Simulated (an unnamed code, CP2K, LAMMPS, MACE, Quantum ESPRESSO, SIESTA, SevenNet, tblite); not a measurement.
# Amorphous 63GeO2-24PbO-13Al2O3 (mol %) (115 atoms) under volume change, by several methods

How stiff is amorphous 63GeO2-24PbO-13Al2O3 (mol %) (115 atoms) under an even change of volume, and do other programs and learned potentials give the same pressure and slope as plane waves?

The results are calculated values.

## (1) The cell

The cell holds 115 atoms (24 Ge, 9 Pb, 10 Al and 72 O), with edges of 12.13, 12.13 and 12.13 Å. Recipe: 115 atoms (24 Ge, 9 Sr, 10 Al, 72 O) placed at random at 3.86 g/cm³, melted at 5000 K for 10 ps at fixed volume with the Morse and Coulomb pair potential with partial charges (Pedone, Malavasi, Menziani, Cormack and Segre, J. Phys. Chem. B 110, 11780 (2006)). Quenched from 5000 K to 300 K at 100 K/ps and fixed volume, held 10 ps at zero pressure, then minimised at fixed cell. Then Sr was replaced by Pb and the cell scaled by 1.008 (the potential has no terms for the new elements, so the cell is a start for a DFT relaxation). Then the atoms were relaxed with MACE MP-0b3 medium in the fixed cell.

Bonds by pair of elements; cutoffs follow the first minimum of g(r), held within bounds set by covalent radii, and pairs that aren't listed don't count as bonded:

```tsv
pair A-B	cutoff (Å)	bonds	mean length (Å)	spread (Å)	shortest (Å)	B about A	A about B
O-Ge	2.23	97	1.78	0.05	1.70	1.35	4.04
O-Al	2.33	40	1.78	0.059	1.70	0.556	4
O-Pb	2.77	31	2.46	0.142	2.22	0.431	3.44
```

The cutoff for O-Pb falls short of the minimum of g(r), so counts run low and odd coordinations can be artefacts.

## (2) The reference input

Quantum ESPRESSO 7.5: Kohn-Sham DFT, PBE, SSSP efficiency 1.3.0 pseudopotentials, plane waves. Its input, pw.in, for the unchanged cell:

```
&control
  calculation = 'scf'
  pseudo_dir = './pseudo'
  outdir = './tmp'
  disk_io = 'none'
  tprnfor = .true.
  tstress = .true.
/
&system
  ibrav = 0
  nat = 115
  ntyp = 4
  ecutwfc = 60
  ecutrho = 480
  nosym = .true.
  occupations = 'smearing'
  smearing = 'fd'
  degauss = 0.003675
/
&electrons
  conv_thr = 5.8e-07
  electron_maxstep = 100
  mixing_beta = 0.4
  mixing_mode = 'plain'
  diagonalization = 'david'
/
ATOMIC_SPECIES
Ge 72.630 Ge.upf
Pb 207.200 Pb.upf
Al 26.982 Al.upf
O 15.999 O.upf
CELL_PARAMETERS angstrom
12.12704 0.00000 0.00000
0.00000 12.12704 0.00000
0.00000 0.00000 12.12704
ATOMIC_POSITIONS crystal
Ge 0.15447 0.27230 0.56119
Ge 0.21559 0.12400 0.85729
Ge 0.10939 0.61211 0.18904
Ge 0.07448 0.23848 0.22916
[... 109 atom lines left out ...]
O 0.17834 0.32979 0.26580
O 0.14823 0.99632 0.83729
K_POINTS gamma
```

```console
$ OMP_NUM_THREADS=1 mpirun -np 4 pw.x -in pw.in > output.txt
```

It took 8.5 min on 4 MPI ranks of Arm Neoverse V2, shared host; peak memory 6.4 GiB.

It converged with an r.m.s. force component of 0.068 eV/Å and a pressure of -0.090 GPa.

## (3) Programs and settings

Every level solves the same cells as single points. CPU time is summed over a level's finished runs, on a host shared with the other runs, so it is rough; the force column is the median over cells of the r.m.s. difference of force components from the reference.

| level | basis or training data | k-points | runs finished | CPU time | peak memory (GiB) | force difference (meV/Å) |
| --- | --- | --- | --- | --- | --- | --- |
| QE, PBE | plane waves, SSSP efficiency, 60/480 Ry | Γ | 3 of 3 | 1.7 h | 6.5 | reference |
| CP2K double zeta, PBE | DZVP-MOLOPT-SR, GTH-PBE potentials, 600 Ry | Γ | 3 of 3 | - | - | 79 |
| SIESTA DZP, PBE | DZP orbitals, shift 0.01 Ry, mesh 500 Ry | Γ | 3 of 3 | - | - | 357 |
| tblite GFN1-xTB | tight binding with its own dispersion term | Γ | 3 of 3 | - | - | 433 |
| MACE MP-0b3 medium | trained on PBE(+U) plane-wave data | - | 3 of 3 | - | - | 67 |
| SevenNet l3i5 | trained on PBE(+U) plane-wave data | - | 3 of 3 | - | - | 52 |

The reference's own r.m.s. force component runs from 68 to 69 meV/Å over these cells. MACE MP-0b3 medium relaxed the atoms, so in the cells that it relaxed its own forces are small, and its entry isn't an independent test there.

## (4) Pressure against volume

The cell is scaled evenly, and at each volume MACE MP-0b3 medium relaxes the atoms again before the single points. The unchanged volume is 15.508 Å³ an atom. Pressures in GPa:

```tsv
level	-3 %	0	+3 %
QE, PBE	1.16	-0.09	-1.29
CP2K double zeta, PBE	1.85	0.61	-0.58
SIESTA DZP, PBE	5.50	4.10	2.74
tblite GFN1-xTB	-1.49	-2.41	-3.31
MACE MP-0b3 medium	0.86	-0.34	-1.50
SevenNet l3i5	0.85	-0.37	-1.55
```

Energy less that of the unchanged cell at the same level, in meV an atom:

```tsv
level	-3 %	+3 %
QE, PBE	1.31	1.76
CP2K double zeta, PBE	1.16	1.87
SIESTA DZP, PBE	-1.30	3.83
tblite GFN1-xTB	4.70	-2.07
MACE MP-0b3 medium	0.62	2.68
SevenNet l3i5	0.77	2.39
```

## (5) Moduli

From the three volumes nearest the unchanged one: B from the slope of pressure against ln V and from the curvature of the energy, the pressure that the slope of the energy implies, and the volume change at which the printed pressure crosses zero (a dash if it doesn't within the range).

```tsv
level	B from pressures (GPa)	B from energies (GPa)	printed pressure (GPa)	pressure from energies (GPa)	zero pressure at (%)
QE, PBE	40.9	35.2	-0.09	-0.08	-0.2
CP2K double zeta, PBE	40.6	34.8	0.61	-0.12	+1.5
SIESTA DZP, PBE	46.0	29.0	4.10	-0.88	-
tblite GFN1-xTB	30.3	30.2	-2.41	1.17	-
MACE MP-0b3 medium	39.3	37.8	-0.34	-0.35	-0.9
SevenNet l3i5	40.1	36.2	-0.37	-0.28	-0.9
```

As a check by hand on the reference: from -3 to +3 % the pressure falls by 2.45 GPa while ln V grows by 0.0600, a ratio of 40.9 GPa.

Gap between the highest filled and the lowest empty level on the runs' k-points, in eV:

```tsv
level	-3 %	0	+3 %
QE, PBE	2.45	2.37	2.30
CP2K double zeta, PBE	2.36	2.27	2.19
SIESTA DZP, PBE	2.38	2.29	2.22
```

## (6) What came out

The plane-wave reference (PBE) gives a bulk modulus of 40.9 GPa from its pressures, at a volume where its pressure is -0.09 GPa; that pressure crosses zero at -0.2 %. Other programs at PBE: CP2K double zeta, PBE 40.6 GPa (-1 %) and SIESTA DZP, PBE 46.0 GPa (+12 %); their pressures lie +0.70 to +4.19 GPa from the reference's. Learned potentials: MACE MP-0b3 medium 39.3 GPa (-4 %) and SevenNet l3i5 40.1 GPa (-2 %); their pressures lie -0.28 to -0.25 GPa from the reference's.

Tight binding: tblite GFN1-xTB 30.3 GPa (-26 %); its pressure lies -2.32 GPa from the reference's. The moduli are read at one volume but at unlike pressures, and a cell under tension is as a rule softer than one under compression. Moduli from the energies run from 29 to 38 GPa and part from those from pressures by as much as -37 % (SIESTA DZP, PBE); they rest on small differences of energy, and for levels other than MACE MP-0b3 medium they hold the work of leftover forces. Printed pressure and the slope of the energy part noticeably for SIESTA DZP, PBE and tblite GFN1-xTB; the atoms move along a path that isn't these levels' own, so their forces do work along it, and an error in the stress can't be told from that. The reference's gap falls as the cell grows, from 2.45 eV at -3 % to 2.30 eV at +3 %.

Caveats: The atoms follow MACE MP-0b3 medium, not each level's own minimum, so these moduli only approach relaxed ones and hang on that choice. Three points at finite strain give rough moduli, at the given volume rather than at zero pressure. Pressures at a fixed plane-wave cutoff or in a small atom-centred basis hold some basis error. The quench rate of 100 K/ps is many orders above laboratory rates, so the cell is likely richer in defects and strain than a real sample. The reference samples only Γ, in a cell whose shortest periodic width is 12 Å. Spin–orbit coupling is left out, which matters for the levels of the heavy elements. The reference isn't exact: its cutoffs and mesh weren't converged further here. SIESTA's automatically made basis is far from complete, and its potentials were converted by us (checked for H, C, O, Si, Ge and Ca alone). Where levels are smeared, the DFT runs use Fermi–Dirac occupations at 580 K (0.05 eV), and energies are free energies.

[Logs are printed without paths, hosts, clocks, repeated set-up lines and the standing remarks that a program may print on its own settings, such as how far it seeks lower states.]

[Hosts, paths, dates, database ids (printed as entryN), source tags and the programs' standing remarks are cut or masked in the printed files.]
